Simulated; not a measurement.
# Tc of LuPd3 (Pm-3m) from its phonons

Wanted: λ, ω_log and Tc of LuPd3 (Pm-3m). The cell shown first is a relaxed one, from steps not shown here.

Program: an electronic-structure code. Level of theory: DFT PBEsol, scalar-relativistic, plane waves, PAW. Results are calculated unless marked as measured.

### 1. The cell after earlier relaxation steps

The structure is cubic, space group Pm-3m (No. 221). Conventional cell: a = 4.018 Å, b = 4.018 Å, c = 4.018 Å, α = 90.00°, β = 90.00°, γ = 90.00°. Lu has 12 Pd at 2.84 Å nearest. Pd has 8 Pd at 2.84 Å and 4 Lu at 2.84 Å nearest. Farther neighbours are not listed.

### 2. Coupling and resistivity: q 2×2×2, k 6×6×6, scattering 8×8×8

The run that gives the couplings also evaluates McMillan's and Allen and Dynes's formulas and, where asked, the Eliashberg equations, over a range of μ*.

File input.yaml:

```yaml
crystal:
  lattice:
    - [4.0177556313, 0.0, 0.0]
    - [0.0, 4.0177556313, 0.0]
    - [0.0, 0.0, 4.0177556313]
  atoms:
    - { symbol: Lu, position: [0.0, 0.0, 0.0] }
    - { symbol: Pd, position: [0.0, 0.5, 0.5] }
    - { symbol: Pd, position: [0.5, 0.0, 0.5] }
    - { symbol: Pd, position: [0.5, 0.5, 0.0] }
kpoints:
  mp_grid: { grid: [6, 6, 6] }
hamiltonian:
  xc: pbesol
scf:
  occupations: { method: methfessel_paxton, width: 0.2 }
output:
  eigenvalues: true
phonons:
  method: dfpt
  qmesh: [2, 2, 2]
  temperatures: { t_max: 1000, t_step: 50 }
  qpath:
    path:
      - [[0.0, 0.0, 0.0], [0.0, 0.5, 0.0], [0.5, 0.5, 0.0], [0.0, 0.0, 0.0], [0.5, 0.5, 0.5], [0.0, 0.5, 0.0]]
      - [[0.5, 0.5, 0.5], [0.5, 0.5, 0.0]]
    npoints: 10
  electrical_resistivity:
    mesh: [8, 8, 8]
    temperatures: [20.0, 50.0, 80.0, 100.0, 150.0, 200.0, 273.0, 300.0, 400.0, 500.0, 600.0, 800.0]
  superconductivity: { mesh: [8, 8, 8] }
```

Started as:

```sh
dft run input.yaml --threads 8 --pin off --max-ram 16384MiB --backend cpu --events-out ev --progress --plain --runs-dir out
```

Numbers of over 12 decimals in the logs are rounded to 6 here.

What it wrote:

```text
Engine: dft, aarch64-unknown-linux-gnu
Pseudopotentials: kind: paw
Pseudopotential: Lu, paw, valence charge 25, recommended cutoff 420 eV (normal), Lu.paw
Pseudopotential: Pd, paw, valence charge 18, recommended cutoff 420 eV (normal), Pd.paw
Functional definition: PBEsol
  exchange = pbesol_x
  correlation = pbesol_c
Crystal: 4 atoms, lattice volume = 64.856 Å³
Basis set: ecut = 420 eV, 1309 PW (Γ), exchange–correlation on 54×54×54 points (8 copies of the dense FFT grid, shifted against one another)
Bands: 48, of which v1, the nominal top of the filled ones, is band 40 counted from 1 (39 counted from 0)
Symmetry: 48 space group operations
k-points: 20 of 216
Non-local potential: Lu, projectors of the file, l = 0: 3, l = 1: 2, l = 2: 2, l = 3: 3
Non-local potential: Pd, projectors of the file, l = 0: 2, l = 1: 2, l = 2: 2, l = 3: 1
PAW form: soft (Blöchl's): semilocal exchange-correlation on the pseudo side does not see the compensation charge
PAW frozen core: Lu, regenerated for the run's functional, and the local potential with it (the file was generated under x = pbe(κ = 0.804, μ = 0.219515), c = pbe(β = 0.066725))
PAW frozen core: Pd, regenerated for the run's functional, and the local potential with it (the file was generated under x = pbe(κ = 0.804, μ = 0.219515), c = pbe(β = 0.066725))
PAW one-centre angular grid: Lu, 590 points (default); XC on 64 Gauss nodes
PAW one-centre angular grid: Pd, 590 points (default); XC on 64 Gauss nodes
Initial density: superposition of atomic densities (neutral atoms: chi_scale 0, normalization atom), corrected by the library's trained network
Initial wavefunctions: pseudopotential atomic-orbital guess
Functional: x = pbesol(κ = 0.804, μ = 0.123457), c = pbesol(β = 0.046)
SCF iter   1: F=—  HF=-35334.973960 eV  |F-HF|=—  |Δ(HF+E_count)|=         —  Δρ=1.22e-2  dr2=1.18e-1  ethr=1.77e-3  ⟨swp⟩=6.0  Hψ=3988  notcnv=0
preconditioner: auto → Kerker (q_TF=auto, 2.819 Å⁻¹)  [metal: Δε(μ)=0.074 eV  Ē_g=10.650 eV  σ=0.200 eV  W_gap=0.30  n_scr=26 (ndim 8)  ℏωp=33.6 eV  f_vac=0.000  D(μ)=4.16/eV (n_scr^D=32)]
SCF iter   2: F=—  HF=-35334.954551 eV  |F-HF|=—  |Δ(HF+E_count)|=   1.94e-2  S|Δr|=    0.00e0  Δρ=4.97e-3  dr2=2.39e-2  ethr=1.49e-4  ⟨swp⟩=2.0  Hψ=1879  notcnv=0
SCF iter   3: F=—  HF=-35334.952749 eV  |F-HF|=—  |Δ(HF+E_count)|=   1.80e-3  S|Δr|=    0.00e0  Δρ=1.68e-3  dr2=1.44e-3  ethr=3.03e-5  ⟨swp⟩=2.1  Hψ=1399  notcnv=0
SCF iter   4: F=—  HF=-35334.951262 eV  |F-HF|=—  |Δ(HF+E_count)|=   1.49e-3  S|Δr|=    0.00e0  Δρ=1.07e-3  dr2=9.74e-4  ethr=1.82e-6  ⟨swp⟩=3.0  Hψ=2016  notcnv=0
SCF iter   5: F=—  HF=-35334.950980 eV  |F-HF|=—  |Δ(HF+E_count)|=   2.82e-4  S|Δr|=    0.00e0  Δρ=4.62e-4  dr2=1.51e-4  ethr=1.23e-6  ⟨swp⟩=2.0  Hψ=1609  notcnv=0
SCF iter   6: F=—  HF=-35334.950954 eV  |F-HF|=—  |Δ(HF+E_count)|=   2.59e-5  S|Δr|=    0.00e0  Δρ=1.25e-4  dr2=1.19e-5  ethr=1.91e-7  ⟨swp⟩=2.1  Hψ=1629  notcnv=0
SCF iter   7: F=—  HF=-35334.950953 eV  |F-HF|=—  |Δ(HF+E_count)|=   8.70e-7  S|Δr|=    0.00e0  Δρ=3.38e-5  dr2=3.65e-7  ethr=1.51e-8  ⟨swp⟩=2.2  Hψ=1694  notcnv=0
SCF iter   8: F=—  HF=-35334.950954 eV  |F-HF|=—  |Δ(HF+E_count)|=   7.46e-7  S|Δr|=    0.00e0  Δρ=9.78e-6  dr2=4.13e-8  ethr=4.62e-10  ⟨swp⟩=2.6  Hψ=1876  notcnv=0
SCF iter   9: F=—  HF=-35334.950954 eV  |F-HF|=—  |Δ(HF+E_count)|=   8.48e-9  S|Δr|=    0.00e0  Δρ=2.19e-6  dr2=3.48e-9  ethr=5.23e-11  ⟨swp⟩=2.1  Hψ=1706  notcnv=0
SCF iter  10: F=—  HF=-35334.950954 eV  |F-HF|=—  |Δ(HF+E_count)|=   1.84e-9  S|Δr|=    0.00e0  Δρ=4.96e-7  dr2=3.00e-10  ethr=4.41e-12  ⟨swp⟩=2.9  Hψ=1918  notcnv=0
[...]
SCF 1 converged in 12 iterations: F = -35334.950954 eV  dr2 = 1.17e-12
  greatest PAW one-centre occupation: 0.999 electrons in one spin orbital (limit 2), on the Pd atom at site 1 (counted from 0), in its partial waves of l = 0
phonons: the bands overlap, so this run is a metal and interpolates without the dipole-dipole term. If the crystal is really an insulator or semiconductor, its LO-TO splitting is missing
NSCF: frozen V_eff on 20 k-points
WARN: eigensolver did not converge (k=0): 1 band(s) unlocked after 20 sweeps at ethr=1.56e-12 eV (storage-precision floor; scheduled 1.00e-12 eV) (lowest unlocked band 47, counted from 0; max residual 6.85e-2 eV among the unlocked bands, 6.85e-2 eV over every band; other slots of this pass that fall short are told together in one closing line; warning suppressed until the next SCF loop or pass starts)
WARN: eigensolver did not converge in 2 slots of this pass, the one above among them; of largest residual over every band (k=0): 1 band(s) unlocked (lowest unlocked band 47, counted from 0; max residual 6.85e-2 eV among the unlocked bands, 6.85e-2 eV over every band); of lowest unlocked band (k=0): band 47
NSCF: frozen V_eff on 64 k-points
DFPT response loops at q = (0, 0, 0) (fractional): preconditioner auto → Kerker (q_TF=auto, 2.819 Å⁻¹) (partly filled bands, converged f_vac=0.000); β = 1.00, the filter's whole step (`scf.mixing.beta` (0.50) is not read by the response loops under this deck's `scf.mixing.preconditioner`; to damp them name `kerker` or `kerker_dos`, under which they read `scf.mixing.beta`, and type it under 1.00, their step now; both keys bind the ground state too); Broyden in place of MSR1
NSCF: frozen V_eff on 128 k-points
DFPT response loops at q = (0, 0, -0.5) (fractional): mixed as the last ones told, above
NSCF: frozen V_eff on 128 k-points
DFPT response loops at q = (0, -0.5, -0.5) (fractional): mixed as the last ones told, above
NSCF: frozen V_eff on 128 k-points
DFPT response loops at q = (-0.5, -0.5, -0.5) (fractional): mixed as the last ones told, above
[...]
SCF iter   3: F=—  HF=-35334.952749 eV  |F-HF|=—  |Δ(HF+E_count)|=   1.80e-3  S|Δr|=    0.00e0  Δρ=1.68e-3  dr2=1.44e-3  ethr=3.03e-5  ⟨swp⟩=2.1  Hψ=1399  notcnv=0
SCF iter   4: F=—  HF=-35334.951262 eV  |F-HF|=—  |Δ(HF+E_count)|=   1.49e-3  S|Δr|=    0.00e0  Δρ=1.07e-3  dr2=9.74e-4  ethr=1.82e-6  ⟨swp⟩=3.0  Hψ=2016  notcnv=0
SCF iter   5: F=—  HF=-35334.950980 eV  |F-HF|=—  |Δ(HF+E_count)|=   2.82e-4  S|Δr|=    0.00e0  Δρ=4.62e-4  dr2=1.51e-4  ethr=1.23e-6  ⟨swp⟩=2.0  Hψ=1609  notcnv=0
SCF iter   6: F=—  HF=-35334.950954 eV  |F-HF|=—  |Δ(HF+E_count)|=   2.59e-5  S|Δr|=    0.00e0  Δρ=1.25e-4  dr2=1.19e-5  ethr=1.91e-7  ⟨swp⟩=2.1  Hψ=1629  notcnv=0
SCF iter   7: F=—  HF=-35334.950953 eV  |F-HF|=—  |Δ(HF+E_count)|=   8.70e-7  S|Δr|=    0.00e0  Δρ=3.38e-5  dr2=3.65e-7  ethr=1.51e-8  ⟨swp⟩=2.2  Hψ=1694  notcnv=0
[...]
600.00      2.1881e1              no      2.1881e1      2.1881e1      2.1881e1        2.6174e1          2.0553e1
    800.00      2.7934e1             yes      2.7934e1      2.7934e1      2.7934e1        3.4968e1          2.6132e1
  mean free path at 20 K (of a tensor a third of its trace): 11796 nm by what each carries, 7035 by the Fermi surface alone
  Hall coefficient in a weak field at 20 K (a third of the trace): 1.568e-10 m³/C (how far it moves between the two finest meshes is not known); by each state's relaxation time: 1.553e-10 m³/C; by a constant relaxation time: 1.205e-10 m³/C
  mean free path at 50 K (of a tensor a third of its trace): 265 nm by what each carries, 181 by the Fermi surface alone
  Hall coefficient in a weak field at 50 K (a third of the trace): 9.152e-11 m³/C (how far it moves between the two finest meshes is not known); by each state's relaxation time: 8.785e-11 m³/C; by a constant relaxation time: 1.191e-10 m³/C
  mean free path at 80 K (of a tensor a third of its trace): 83.8 nm by what each carries, 62.7 by the Fermi surface alone
  Hall coefficient in a weak field at 80 K (a third of the trace): 8.835e-11 m³/C (how far it moves between the two finest meshes is not known); by each state's relaxation time: 8.202e-11 m³/C; by a constant relaxation time: 1.189e-10 m³/C
  mean free path at 100 K (of a tensor a third of its trace): 55.9 nm by what each carries, 43.2 by the Fermi surface alone
  Hall coefficient in a weak field at 100 K (a third of the trace): 8.891e-11 m³/C (how far it moves between the two finest meshes is not known); by each state's relaxation time: 8.194e-11 m³/C; by a constant relaxation time: 1.192e-10 m³/C
  mean free path at 150 K (of a tensor a third of its trace): 31.3 nm by what each carries, 24.9 by the Fermi surface alone
  Hall coefficient in a weak field at 150 K (a third of the trace): 9.168e-11 m³/C (how far it moves between the two finest meshes is not known); by each state's relaxation time: 8.424e-11 m³/C; by a constant relaxation time: 1.205e-10 m³/C
  mean free path at 200 K (of a tensor a third of its trace): 22.4 nm by what each carries, 17.8 by the Fermi surface alone
  Hall coefficient in a weak field at 200 K (a third of the trace): 9.543e-11 m³/C (how far it moves between the two finest meshes is not known); by each state's relaxation time: 8.789e-11 m³/C; by a constant relaxation time: 1.223e-10 m³/C
  mean free path at 273 K (of a tensor a third of its trace): 16.3 nm by what each carries, 12.8 by the Fermi surface alone
  Hall coefficient in a weak field at 273 K (a third of the trace): 1.030e-10 m³/C (how far it moves between the two finest meshes is not known); by each state's relaxation time: 9.547e-11 m³/C; by a constant relaxation time: 1.249e-10 m³/C
  mean free path at 300 K (of a tensor a third of its trace): 14.9 nm by what each carries, 11.6 by the Fermi surface alone
  Hall coefficient in a weak field at 300 K (a third of the trace): 1.061e-10 m³/C (how far it moves between the two finest meshes is not known); by each state's relaxation time: 9.866e-11 m³/C; by a constant relaxation time: 1.259e-10 m³/C
  mean free path at 400 K (of a tensor a third of its trace): 11.7 nm by what each carries, 8.71 by the Fermi surface alone
  Hall coefficient in a weak field at 400 K (a third of the trace): 1.213e-10 m³/C (how far it moves between the two finest meshes is not known); by each state's relaxation time: 1.143e-10 m³/C; by a constant relaxation time: 1.293e-10 m³/C
  mean free path at 500 K (of a tensor a third of its trace): 10.1 nm by what each carries, 7.06 by the Fermi surface alone
  Hall coefficient in a weak field at 500 K (a third of the trace): 1.420e-10 m³/C (how far it moves between the two finest meshes is not known); by each state's relaxation time: 1.358e-10 m³/C; by a constant relaxation time: 1.326e-10 m³/C
  mean free path at 600 K (of a tensor a third of its trace): 9.13 nm by what each carries, 6.03 by the Fermi surface alone
  Hall coefficient in a weak field at 600 K (a third of the trace): 1.651e-10 m³/C (how far it moves between the two finest meshes is not known); by each state's relaxation time: 1.595e-10 m³/C; by a constant relaxation time: 1.361e-10 m³/C
  mean free path at 800 K (of a tensor a third of its trace): 7.91 nm by what each carries, 4.72 by the Fermi surface alone
  Hall coefficient in a weak field at 800 K (a third of the trace): 2.083e-10 m³/C (how far it moves between the two finest meshes is not known); by each state's relaxation time: 2.040e-10 m³/C; by a constant relaxation time: 1.437e-10 m³/C
  the resistivity times a path that all electrons share, by the Fermi surface of the deck's mesh alone (a third of the trace): 1.320e-15 Ω·m²
  not converged in the mesh (λ; λ_tr; the resistivity at 20 K by 48.81 %; the resistivity at 50 K by 15.38 %; the resistivity at 80 K by 8.76 %; the resistivity at 100 K by 13.66 %; the resistivity at 150 K by 15.45 %; the resistivity at 200 K by 4.36 %; the resistivity at 273 K by 3.10 %; the resistivity at 300 K by 2.18 %; the resistivity at 400 K by 7.04 %; the resistivity at 500 K by 6.58 %; the resistivity at 60 [...]
  vibrations of 8 cells: unjudged by the run; compare a larger repeat
  the changes of the potential over all sites missed a rigid shift's by 0.00 % (the site terms' by 0.04 %)
  at the force constants' own smearing the fine mesh and the k-points of their solves give squared frequencies that differ by 7.3 % of the larger at the most, at (0, 0, -0.5)
--- Superconductivity: potentials and phonons of a 2×2×2 supercell ---
           mesh         λ    ħω_log (meV)  μ* declared at (meV)
          8×8×8    0.2019          12.707               14.026
          4×4×4    1.2919          14.864               15.156
  λ by the species' shares of the modes' patterns: Lu 0.0514, Pd 0.1505
  with the Fermi level up to 24.2 meV (the hardest mode) off, states and modes as they are: density of states 1.0284 to 1.2887 /eV of one spin and cell, λ 0.1869 to 0.2230
  transition temperature on the deck's mesh (K), isotropic and anisotropic, restricted to the Fermi surface (FSR) and over the full bandwidth (FBW), and the last with the density of states resolved in a narrower window:
        μ*   McMillan   Allen–Dynes      iso. FSR      iso. FBW    aniso. FSR    aniso. FBW  narrow window
      0.08      0.002         0.002    none_found    none_found    none_found    none_found     none_found
      0.10      0.000         0.000    none_found    none_found    none_found    none_found     none_found
      0.12      0.000         0.000    none_found    none_found    none_found    none_found     none_found
      0.13      0.000         0.000    none_found    none_found    none_found    none_found     none_found
      0.14      0.000         0.000    none_found    none_found    none_found    none_found     none_found
      0.16      0.000         0.000    none_found    none_found    none_found    none_found     none_found
      0.20          -             -    none_found    none_found    none_found    none_found     none_found
  none_found: no transition down to 0.1 K
  isotope coefficients −∂ln Tc/∂ln M under μ* = 0.13, the force constants as they are, of the isotropic transitions restricted to the Fermi surface and over the full bandwidth: Lu - and -, Pd - and -
  not converged in the mesh (λ, the transition temperature): between neighbouring meshes, the two finest first, λ moves by 539.75 % and the anisotropic transition temperature over the full bandwidth at μ* = 0.13 by (not known); converged means that the two finest part by at most 2.00 % and 5.00 %
  vibrations of 8 cells: unjudged by the run; compare a larger repeat
  the changes of the potential over all sites missed a rigid shift's by 0.00 % (the site terms' by 0.04 %)
  at the force constants' own smearing the fine mesh and the k-points of their solves give squared frequencies that differ by 7.3 % of the larger at the most, at (0, 0, -0.5)
[key lines of the parts left out:]
SCF converged after 12 iterations
Free energy (F): -35334.950954 eV
Fermi energy:    19.496817 eV
```

The job ended after 2.3 min (8 threads of Arm Neoverse V2, shared host; peak memory 4.1 GiB; 17 min of CPU time).

This step gave:

- volume per atom: 16.21 Å³
- metallic on mesh: yes
- gap on the k-mesh: 0 eV
- zero point energy: 0.09332 eV/cell
- share of imaginary modes in the plain interpolation between solved wavevectors: 0
- highest frequency, solved or plainly interpolated: 193.3 cm⁻¹
- Debye temperature (second moment): 242 K
- resistivity at 300 K: 11.37 μΩ cm
- coupling constant λ: 0.2019
- density of states at the Fermi level: 1.131 states/eV a spin and cell
- log mean phonon energy ħω_log: 12.71 meV
- transport coupling constant λ_tr: 0.2195, 0.2195, 0.2195 (xx, yy, zz)
- Drude plasma energy: 4.565, 4.565, 4.565 eV (xx, yy, zz)
- resistivity times mean free path: 13.2, 13.2, 13.2 × 10⁻¹⁶ Ω m² (xx, yy, zz)
- second-moment phonon energy ħω₂: 14.03 meV

An empty cell: under 1 mK by a formula, or no transition down to the floor of the Eliashberg search. Transition temperatures:

| μ* | McMillan Tc (K) | Allen–Dynes Tc (K) |
| --- | --- | --- |
| 0.08 | 0.00173 | 0.00174 |
| 0.1 | - | - |
| 0.12 | - | - |
| 0.13 | - | - |
| 0.14 | - | - |
| 0.16 | - | - |
| 0.2 | - | - |

(Part 1 of 2 ends here.)

[Logs are printed without paths, hosts, clocks, repeated set-up lines and the standing remarks that a program may print on its own settings, such as how far it seeks lower states.]

[Hosts, paths, dates, database ids (printed as entryN), source tags and the programs' standing remarks are cut or masked in the printed files.]
